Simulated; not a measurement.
## SrMoO3, mode at q = (-0.5, -0.5, -0.5) of 21.2i cm⁻¹, pattern of space group no. 74: energy from the parent against largest atomic shift, fitted and tested on a withheld row

System: SrMoO3, mode at q = (-0.5, -0.5, -0.5) of 21.2i cm⁻¹, pattern of space group no. 74, 2 Sr, 2 Mo and 6 O in the cell. Cell as run: a = 5.587, b = 5.587, c = 5.587 Å, angles 90.0, 60.0, 60.0°, 10 atoms. From the study “SrMoO3 (Pm-3m): following an unstable mode”.

Method: DFT PBEsol, scalar-relativistic, plane waves, PAW; PAW set soft_1. Settings shared by all rows: cutoff 420 eV, Methfessel-Paxton occupations, smearing width 0.2 eV. A phonon run warned that its eigensolver left some bands unconverged in a pass.

Computed values, one withheld:

```tsv
largest atomic shift (Å)	energy from the parent (meV/atom)
0	0.000
0.04	-0.010
0.08	-0.008
0.14	0.233
0.22	?
0.32	9.471
```

Q: Fit the rows given and predict the energy from the parent at largest atomic shift = 0.22 Å.

**Law.** Measured from the parent, where it is zero, the energy is expanded in even powers of the amplitude, as for a mode whose two signs are alike. In symbols, E = c2 u² + c4 u⁴ + c6 u⁶, with energy from the parent in meV/atom.

**Fit.** Least squares on 4 rows gives c2 = -7.67413, c4 = 1002.8 and c6 = -240.517.

```tsv
largest atomic shift (Å)	computed	fit	computed − fit
0.04	-0.010	-0.0097	-0.0003
0.08	-0.008	-0.0081	0.0001
0.14	0.233	0.2330	0.0000
0.32	9.471	9.4710	0.0000
```

The quadratic term is negative, so the parent is unstable along this mode; the fit's minimum lies at u = 0.0619 Å, 0.0147 meV/atom down.

**Prediction.** At largest atomic shift = 0.22 Å the law predicts 1.9504 meV/atom. The computed value is 1.949 meV/atom, 0.0014 below the prediction (0.1 % of it). The row lies between fitted rows, so this is an interpolation.

Wall times in the study that this comes from, which may hold more runs than are used here (SrMoO3, cutoff 420 eV), all on 4 threads of Arm Neoverse V2, shared host:

| run | level | atoms | k-mesh | q-mesh | runs | wall time |
| --- | --- | --- | --- | --- | --- | --- |
| SCF | PBEsol, spin-polarised | 5 | 8×8×8 | – | 1 | 2.7 s |
| SCF | PBEsol, spin-polarised | 10 | 8×8×8 | – | 1 | 28 s |
| SCF | PBEsol, spin-polarised | 10 | 8×8×4 | – | 1 | 21 s |
| SCF | PBEsol, spin-polarised | 5 | 4×4×4 | – | 1 | 1.5 s |
| cell relaxation | PBEsol | 5 | 6×6×6 | – | 1 | 3.6 s |
| cell relaxation | PBEsol | 5 | 10×10×10 | – | 1 | 6.8 s |
| cell relaxation | PBEsol | 5 | 12×12×12 | – | 1 | 9.6 s |
| DFPT phonons | PBEsol | 5 | 12×12×12 | – | 1 | 68 s |
| DFPT phonons | PBEsol | 5 | 12×12×12 | 4×4×4 | 1 | 30 min |
| SCF | PBEsol | 5 | 12×12×12 | – | 1 | 2.7 s |
| SCF | PBEsol | 10 | 10×10×10 | – | 17 | 5.2 to 19 s each |

[Logs are printed without paths, hosts, clocks, repeated set-up lines and the standing remarks that a program may print on its own settings, such as how far it seeks lower states.]

[Hosts, paths, dates, database ids (printed as entryN), source tags and the programs' standing remarks are cut or masked in the printed files.]
